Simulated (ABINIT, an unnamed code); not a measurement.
# KI (Fm-3m): one start, several treatments of the self-energy, part 2 of 2

Wanted: the gap of KI (Fm-3m) under several approximations.

ABINIT 10.8.3.22 (patched build); PBE and many-body steps on it, plane waves. Known limits of the many-body steps: not at the basis limit; no spin-orbit coupling; coarse k mesh.

So far. Step 6 (G0W0, Engel-Farid plasmon pole): Against G0W0 in ABINIT (2×2×2 mesh, 66 bands, screening to 114.3 eV, Godby-Needs plasmon pole), the gap moves by +0.021 eV. Step 7 (One-shot COHSEX): Against G0W0 in ABINIT (2×2×2 mesh, 66 bands, screening to 114.3 eV, Godby-Needs plasmon pole), the gap moves by +1.164 eV.

## 8. One-shot Hartree-Fock

This step: one-shot Hartree-Fock on PBE, plane waves, norm-conserving pseudopotentials.

Input file run.abi:

```
acell 3*1.0 Angstrom
rprim 
  0.000000000000 3.532775000000 3.532775000000
  3.532775000000 0.000000000000 3.532775000000
  3.532775000000 3.532775000000 -0.000000000000
ntypat 2
znucl 19 53
natom 2
typat 1 2
xred 
  0.000000000000 0.000000000000 0.000000000000
  0.500000000000 0.500000000000 0.500000000000
pp_dirpath "pseudos"
pseudos "K.upf, I.upf"
ecut 33
ngkpt 2 2 2
nshiftk 1
shiftk 0 0 0
kptopt 1
chksymbreak 0
istwfk *1
occopt 1
irdwfk 1
optdriver 4
nband 12
gwcalctyp 5
ecutsigx 33
symsigma 1
nkptgw 1
kptgw 
  0.0000000000 0.0000000000 0.0000000000
bdgw 
  6 12
ixc_sigma 40
fftgw 31
indata_prefix "in"
outdata_prefix "out"
tmpdata_prefix "tmp"
```

Command:

```bash
$ abinit run.abi > log
```

Numbers of over 12 decimals in the logs are rounded to 6 here.

Output:

```text
.Version 10.8.3.22 of ABINIT. v10.8.2 released Aug 2026.

 Symmetries : space group Fm -3 m (#225); Bravais cF (face-center cubic)
[... echo of the input left out ...]
== DATASET  1 ==================================================================
-   mpi_nproc: 1, omp_nthreads: -1 (-1 if OMP is not activated)

--- !DatasetInfo
iteration_state: {dtset: 1, }
dimensions: {natom: 2, nkpt: 3, mband: 12, nsppol: 1, nspinor: 1, nspden: 1, mpw: 5434, }
cutoff_energies: {ecut:  33.0, pawecutdg:  -1.0, }
[...]
10   6.624  -7.721  -3.357   0.000   1.000   0.000  -3.357   4.364  10.987
       11   6.624  -7.721  -3.357   0.000   1.000   0.000  -3.357   4.364  10.987
       12   6.624  -7.721  -3.357   0.000   1.000   0.000  -3.357   4.364  10.987

== END DATASET(S) ==============================================================
================================================================================

 -outvars: echo values of variables after computation  --------
           etotal      0.0000000000E+00
            nband          12
             nkpt           3
          spgroup         225
 [... the other variables as echoed above ...]

 Calculation completed.
```

This step gave:

- quasiparticle gap on the points computed: 10.39 eV
- starting gap on the mesh: 3.962 eV
- k of the valence top: 0, 0, 0
- k of the conduction bottom: 0, 0, 0
- least direct quasiparticle gap on the computed points: 10.39 eV

Against G0W0 in ABINIT (2×2×2 mesh, 66 bands, screening to 114.3 eV, Godby-Needs plasmon pole), the gap moves by +4.734 eV.

## 9. Screening, 2×2×2 mesh, 66 bands, screening to 114.3 eV

This step: RPA screening on PBE, plane waves, norm-conserving pseudopotentials.

Changes to run.abi since step 8:

```diff
@@ -23,14 +23,14 @@
 irdwfk 1
-optdriver 4
-nband 12
-gwcalctyp 5
-ecutsigx 33
-symsigma 1
-nkptgw 1
-kptgw 
-  0.0000000000 0.0000000000 0.0000000000
-bdgw 
-  6 12
-ixc_sigma 40
-fftgw 31
+optdriver 3
+nband 66
+ecuteps 4.2
+inclvkb 2
+awtr 1
+symchi 1
+gwcalctyp 2
+nfreqre 16
+freqremax 40 eV
+nfreqim 8
+spmeth 1
+nomegasf 120
 indata_prefix "in"
```

Command:

```bash
$ abinit run.abi > log
```

Output:

```text
.Version 10.8.3.22 of ABINIT. v10.8.2 released Aug 2026.

 Symmetries : space group Fm -3 m (#225); Bravais cF (face-center cubic)
[... echo of the input left out ...]
== DATASET  1 ==================================================================
-   mpi_nproc: 1, omp_nthreads: -1 (-1 if OMP is not activated)

--- !DatasetInfo
iteration_state: {dtset: 1, }
dimensions: {natom: 2, nkpt: 3, mband: 66, nsppol: 1, nspinor: 1, nspden: 1, mpw: 5434, }
cutoff_energies: {ecut:  33.0, pawecutdg:  -1.0, }
electrons: {nelect:   1.60000000E+01, charge:   0.00000000E+00, occopt:   1.00000000E+00, tsmear:   1.00000000E-02, }

 SCREENING: Calculation of the susceptibility and dielectric matrices

 Based on a program developped by R.W. Godby, V. Olevano, G. Onida, and L. Reining.
 Incorporated in ABINIT by V. Olevano, G.-M. Rignanese, and M. Torrent.
.Using double precision arithmetic ; gwpc =  8

[... cell and pseudopotentials left out ...]
--------------------------------------------------------------------------------

 ==== K-mesh for the wavefunctions ====
 Number of points in the irreducible wedge :     3
[... list of points left out ...]
 Together with 48 symmetry operations and time-reversal symmetry
 yields     8 points in the full Brillouin Zone.

 ==== Q-mesh for the screening function ====
 Number of points in the irreducible wedge :     3
[... list of points left out ...]
 Together with 48 symmetry operations and time-reversal symmetry
 yields     8 points in the full Brillouin Zone.

 setmesh: FFT mesh size selected  =    36x   36x   36
          total number of points  =        46656

 vcoul_init : cutoff-mode = AUXILIARY_FUNCTION
 q-points for optical limit:   1
     1)      0.000010    0.000020    0.000030

- screening: taking advantage of time-reversal symmetry
- Maximum band index for partially occupied states nbvw = 8
- Remaining bands to be divided among processors   nbcw = 58
- Number of bands treated by each node ~58

 Number of electrons calculated from density =   16.0000; Expected =   16.0000
 average of density, n =  0.026887
 r_s =    2.0707
 omega_plasma =   15.8172 [eV]

 calculating chi0 at frequencies [eV] :
  1    0.000000E+00    0.000000E+00
  2    2.666667E+00    0.000000E+00
  3    5.333333E+00    0.000000E+00
[...]
23    0.000000E+00    4.028354E+01
 24    0.000000E+00    5.671966E+01

--------------------------------------------------------------------------------
  q-point number  1        q = ( 0.000000, 0.000000, 0.000000) [r.l.u.]
--------------------------------------------------------------------------------
[... chi0 elements left out ...]
  [... further frequencies ...]

 No. of calculated frequencies >  15, stop printing
 For q-point:  0.000010 0.000020 0.000030
  dielectric constant =   3.2050
  dielectric constant without local fields =   3.9126

  Average fulfillment of the sum rule on Im[epsilon] for q-point    1 :     67.73  [%]
[... wings left out ...]
  q-point number  2        q = ( 0.500000, 0.000000, 0.000000) [r.l.u.]
--------------------------------------------------------------------------------
[... chi0 elements left out ...]
  [... further frequencies ...]

 No. of calculated frequencies >  15, stop printing
  Average fulfillment of the sum rule on Im[epsilon] for q-point    2 :     76.50  [%]

 [... 1 further q-points ...]
```

This step gave:

```yaml
eps_infinity_with_local_fields_on_this_mesh_along_the_program_s_q_direction: 3.205
the_same_without_local_fields: 3.913
plasma_frequency: 15.82 eV
plane_waves_in_the_screening_matrix: 259
```

## 10. G0W0, contour deformation

This step: G0W0 on PBE, plane waves, norm-conserving pseudopotentials.

Changes to run.abi since step 9:

```diff
@@ -23,14 +23,14 @@
 irdwfk 1
-optdriver 3
+optdriver 4
 nband 66
+gwcalctyp 2
+ecutsigx 33
+symsigma 1
+nkptgw 1
+kptgw 
+  0.0000000000 0.0000000000 0.0000000000
+bdgw 
+  6 12
 ecuteps 4.2
-inclvkb 2
-awtr 1
-symchi 1
-gwcalctyp 2
-nfreqre 16
-freqremax 40 eV
-nfreqim 8
-spmeth 1
-nomegasf 120
+irdscr 1
 indata_prefix "in"
```

Command:

```bash
$ abinit run.abi > log
```

Output:

```text
.Version 10.8.3.22 of ABINIT. v10.8.2 released Aug 2026.

 Symmetries : space group Fm -3 m (#225); Bravais cF (face-center cubic)
[... echo of the input left out ...]
== DATASET  1 ==================================================================
-   mpi_nproc: 1, omp_nthreads: -1 (-1 if OMP is not activated)

--- !DatasetInfo
iteration_state: {dtset: 1, }
dimensions: {natom: 2, nkpt: 3, mband: 66, nsppol: 1, nspinor: 1, nspden: 1, mpw: 5434, }
cutoff_energies: {ecut:  33.0, pawecutdg:  -1.0, }
[...]
7   0.119 -11.197 -13.900   1.629   0.814  -0.229 -12.071  -0.874  -0.755
[...]
12   6.624  -7.721  -3.357  -2.738   0.846  -0.183  -6.346   1.375   7.999
       12   0.000   0.000   0.000   0.000   0.000   0.000   0.000   0.000   0.000

== END DATASET(S) ==============================================================
================================================================================

 -outvars: echo values of variables after computation  --------
           etotal      0.0000000000E+00
            nband          66
             nkpt           3
          spgroup         225
 [... the other variables as echoed above ...]

 Calculation completed.
```

Numbers from this step:

| Quantity | Value |
| --- | --- |
| G0W0 gap on the points computed | 5.639 eV |
| starting gap on the mesh | 3.962 eV |
| k of the valence top | 0, 0, 0 |
| k of the conduction bottom | 0, 0, 0 |
| least direct G0W0 gap on the computed points | 5.639 eV |

Against G0W0 in ABINIT (2×2×2 mesh, 66 bands, screening to 114.3 eV, Godby-Needs plasmon pole), the gap moves by −0.017 eV.

## 11. The runs together

```csv
run,mesh,bands,screening cutoff (eV),DFT gap (eV),gap on the mesh (eV),direct (eV),ε∞ used
"G0W0, Godby-Needs plasmon pole",2×2×2,66,114.3,3.962,5.656,5.656,3.20
"G0W0, von der Linden-Horsch plasmon pole",2×2×2,66,114.3,3.962,5.741,5.741,3.20
"G0W0, Engel-Farid plasmon pole",2×2×2,66,114.3,3.962,5.677,5.677,3.20
one-shot COHSEX,2×2×2,66,114.3,3.962,6.820,6.820,3.20
one-shot Hartree-Fock,2×2×2,-,-,3.962,10.390,10.390,-
"G0W0, contour deformation",2×2×2,66,114.3,3.962,5.639,5.639,3.21
```

## 12. Summary of results

* G0W0, Godby-Needs plasmon pole: 5.656 eV
* G0W0, von der Linden-Horsch plasmon pole: 5.741 eV
* G0W0, Engel-Farid plasmon pole: 5.677 eV
* one-shot COHSEX: 6.820 eV
* one-shot Hartree-Fock: 10.390 eV
* G0W0, contour deformation: 5.639 eV
* known limits: not at the basis limit; no spin-orbit coupling; coarse k mesh

What this shows: G0W0, von der Linden-Horsch plasmon pole: +0.085 eV against G0W0, Godby-Needs plasmon pole. G0W0, Engel-Farid plasmon pole: +0.021 eV against G0W0, Godby-Needs plasmon pole. One-shot COHSEX: +1.164 eV against G0W0, Godby-Needs plasmon pole. One-shot Hartree-Fock: +4.734 eV against G0W0, Godby-Needs plasmon pole. G0W0, contour deformation: −0.017 eV against G0W0, Godby-Needs plasmon pole. Bare exchange alone opens the gap to 10.39 eV; against G0W0, correlation takes back 4.73 eV. Static COHSEX lies above G0W0: it lacks the factor Z and overstates the Coulomb hole of the filled states. Bands and cutoff are finite, so the gap is not at the basis limit. The miss can reach some tenths of an eV and take either sign; the mesh is an error of its own. In the G0W0 runs levels were corrected at 1 k point alone, so a gap called «on the mesh» is the least over those, and an edge elsewhere would be missed. The 2×2×2 mesh is coarse for this cell, which bears on the long-range parts of exchange and screening. The many-body steps are scalar-relativistic: spin-orbit coupling is not in them.

[Paths, hosts, dates, memory and timing lines, banners, echoed tables and standing remarks are left out of the program output.]

[Logs are printed without paths, hosts, clocks, repeated set-up lines and the standing remarks that a program may print on its own settings, such as how far it seeks lower states.]

[Runs of the session that timed out or met a known fault of the program may be left out.]

[Hosts, paths, dates, database ids (printed as entryN), source tags and the programs' standing remarks are cut or masked in the printed files.]

[G0W0 gaps are taken among the corrected bands and points alone; a level outside them can change the order at an edge.]

[Where the unnamed code stands beside ABINIT at settings called matched, ABINIT's density can come from a denser mesh and the files from another edition; pairs whose starting gaps differed by over 0.03 eV were left out, so agreement reads better than it is.]
